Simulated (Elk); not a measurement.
# BaCoSO: parallel, opposed and spinless runs

Wanted: the moments of BaCoSO and the energy of each order that was tried.

Method: PBE with U = 3.50 eV on Co d; all-electron APW+lo, Dirac cores, scalar-relativistic bands, in Elk 11.2.3 (patched build).

The experiments to compare with:

“Magnetic and Electronic Properties of Single-Crystalline BaCoSO” (2019, arxiv:1911.03076) quotes from earlier work for BaCoSO, orthorhombic, BaZnSO type (powder from earlier work): moment (Co ordered moment, earlier neutron powder diffraction) 2.75 ± 0.02 μB [Literature value quoted for comparison; measurement temperature not stated; this work's …].

This is a report of a sequence of runs, with most program output left out.

## 1. Starting point

The structure is orthorhombic, space group Cmcm (No. 63). Conventional cell: a = 4.035 Å, b = 12.914 Å, c = 6.180 Å, α = 90.00°, β = 90.00°, γ = 90.00°. Ba has 4 O at 2.93 Å and 5 S at 3.24 to 3.93 Å and 7 Co at 3.36 to 3.77 Å nearest. Nearest to Co lie 2 O at 1.97 Å and 2 S at 2.37 Å. Nearest to S lie 2 Co at 2.37 Å and 5 Ba at 3.24 to 3.93 Å. Nearest to O lie 2 Co at 1.97 Å and 4 Ba at 2.93 Å. Farther neighbours and most contacts between anions are not listed.

The cell comes from a database of computed structures and need not be the stable phase.

## 2. Run 1 (ferro ++)

The parallel start comes first: it fits the smallest cell, keeps the most symmetry and shows whether parallel moments form. A Hubbard U of customary size acts on the open shell; it was not fitted to this crystal.

The last three numbers of an atom's line are a seed field in its sphere. It points against the wanted moment and shrinks by the factor reducebf each loop.

The input, elk.in:

```
tasks
  0
  33
  73

xctype
  20

rgkmax
  7.0

nempty
  8

swidth
  0.001837

reducebf
  0.6

epsengy
  1e-05

maxscl
  100

lmaxi
  3

spinpol
  .true.

sppath
  './'

avec
  3.81291929892 -12.20176694492 0.00000000000
  3.81291929892 12.20176694492 0.00000000000
  0.00000000000 0.00000000000 11.67764573507

atoms
  4
  'Ba.in'
  2
  0.6136220000 0.3863780000 0.2500000000   0.000000 0.000000 0.000000
  0.3863780000 0.6136220000 0.7500000000   0.000000 0.000000 0.000000
  'Co.in'
  2
  0.9056390000 0.0943610000 0.2500000000   0.000000 0.000000 -0.300000
  0.0943610000 0.9056390000 0.7500000000   0.000000 0.000000 -0.300000
  'S.in'
  2
  0.3095670000 0.6904330000 0.2500000000   0.000000 0.000000 0.000000
  0.6904330000 0.3095670000 0.7500000000   0.000000 0.000000 0.000000
  'O.in'
  2
  0.0000000000 0.0000000000 0.5000000000   0.000000 0.000000 0.000000
  0.0000000000 0.0000000000 0.0000000000   0.000000 0.000000 0.000000

ngridk
  6 6 4

dft+u
  1 1
  2 2 0.128623 0.000000

plot3d
  0 0 0
  1 0 0
  0 1 0
  0 0 1
  34 34 31
```

On the command line:

```console
> OMP_NUM_THREADS=8 elk
```

It took 11 min on 8 threads of Arm Neoverse V2, shared host; peak memory 1.4 GiB; 75 min of CPU time.

Spin moment in the muffin-tin sphere by atom:

```
atom  spin moment in the muffin-tin sphere (μB)
 Ba1                                       0.01
 Ba2                                       0.01
 Co3                                       2.55
 Co4                                       2.55
  S5                                       0.08
  S6                                       0.08
  O7                                       0.14
  O8                                       0.14
```

Read from the output:

```
density of states at the Fermi level : 3.22e-6 states/eV/cell
moment between the spheres           : 0.4482 μB
magnetization                        : 6.000 μB
final state                          : ferromagnetic
```

After 29 cycles the largest moment stands at 2.55 μB.

## 3. Order 2, typed as antiferro +-

Reversing part of the moments tests the sign of the couplings between them.

elk.in: that of step 2 with these lines changed.

```diff
@@ -2,4 +2,2 @@
   0
-  33
-  73
 
@@ -49,3 +47,3 @@
   0.9056390000 0.0943610000 0.2500000000   0.000000 0.000000 -0.300000
-  0.0943610000 0.9056390000 0.7500000000   0.000000 0.000000 -0.300000
+  0.0943610000 0.9056390000 0.7500000000   0.000000 0.000000 0.300000
   'S.in'
@@ -65,8 +63 @@
   2 2 0.128623 0.000000
-
-plot3d
-  0 0 0
-  1 0 0
-  0 1 0
-  0 0 1
-  34 34 31
```

On the command line:

```console
> OMP_NUM_THREADS=8 elk
```

The job ended after 12 min (8 threads; peak memory 1.4 GiB; 76 min of CPU time).

Spin moment in the muffin-tin sphere by atom:

```
atom  spin moment in the muffin-tin sphere (μB)
 Ba1                                       0.00
 Ba2                                       0.00
 Co3                                       2.49
 Co4                                      -2.49
  S5                                       0.05
  S6                                      -0.05
  O7                                       0.00
  O8                                       0.00
```

Numbers from this step:

| Property | Result |
| --- | --- |
| density of states at the Fermi level | 1.03e-8 states/eV/cell |
| moment between the spheres | 0 μB |
| magnetization | 0 μB |
| final state | antiferromagnetic |

It lies 66.9 meV a seeded atom under the first start, and its largest moment is 2.49 μB against 2.55 μB.

## 4. Start 3: no spin polarisation

This run holds no moments, which gives a state to set the others against.

elk.in: that of step 3 with these lines changed.

```diff
@@ -15,5 +15,2 @@
 
-reducebf
-  0.6
-
 epsengy
@@ -26,5 +23,2 @@
   3
-
-spinpol
-  .true.
 
@@ -46,4 +40,4 @@
   2
-  0.9056390000 0.0943610000 0.2500000000   0.000000 0.000000 -0.300000
-  0.0943610000 0.9056390000 0.7500000000   0.000000 0.000000 0.300000
+  0.9056390000 0.0943610000 0.2500000000   0.000000 0.000000 0.000000
+  0.0943610000 0.9056390000 0.7500000000   0.000000 0.000000 0.000000
   'S.in'
```

On the command line:

```console
> OMP_NUM_THREADS=8 elk
```

Run time: 12 min. Hardware: 8 threads; peak memory 1.1 GiB.

The energy still jumps by eV from cycle to cycle: the cycles are not settling, and other mixing or another start is needed.

After 100 loops the RMS change of the potential stands at 1e-02 Ha, and it does not fall steadily.

## 5. Ranking

These are free energies at a smearing of 0.05 eV, so its entropy term is in the differences. They are divided by the number of seeded atoms, so that cells of unlike size compare.

Orders:

```
       start        final state  typed order kept  energy over the lowest (meV a seeded atom)  largest sphere moment (μB)  net moment (μB a primitive cell)  DOS at the Fermi level (states/eV a primitive cell)  mesh matched  CPU time (s)
    ferro ++      ferromagnetic               yes                                       66.94                       2.553                                 6                                                    0           yes          4512
antiferro +-  antiferromagnetic               yes                                           0                       2.486                                 0                                                    0           yes          4542
```

## 6. Outcome

| Property | Result |
| --- | --- |
| lowest state found | antiferromagnetic (typed antiferro +-) |
| largest site moment | 2.49 μB |
| next state | ferromagnetic, 66.9 meV a seeded atom higher |

In words: The lowest state found is antiferromagnetic, reached from the start antiferro +-, with moments up to 2.49 μB. The next state costs 67 meV a seeded atom. 1 start gave no converged result and is missing from the ranking; the run without spin is the one. Only 3 starts are shown; other collinear patterns, canted and longer-period orders are not. Computed site moments are spin alone, inside the muffin-tin sphere; measured ones also hold the orbital part and what lies outside the sphere, and fluctuations can lower them. With a GGA and lmaxo under 10 this build's totals carry angular errors that reach some ten meV an atom in oxides, so smaller differences are in doubt. Under a U a part-filled d shell can order its orbitals; no such lower state was searched for, and the cell's symmetry can forbid it.

Calculation against experiment:

```
        quantity  measured  PBE with U = 3.50 eV on Co d
moment (Co) (μB)      2.75                 2.49 (-9.6 %)
```

Measured values from arxiv:1911.03076 (2019).

**Verdict.** The moment is off by -9.6 %. No cell relaxation is part of this session.

[Logs and program files are shortened in this print: banners, set-up blocks, solver, clock and traceback lines can be left out without a mark of their own.]

[Logs are printed without paths, hosts, clocks, repeated set-up lines and the standing remarks that a program may print on its own settings, such as how far it seeks lower states.]

[Hosts, paths, dates, database ids (printed as entryN), source tags and the programs' standing remarks are cut or masked in the printed files.]

[Where a cell is said to come from a database of computed structures, the database is the Materials Project.]
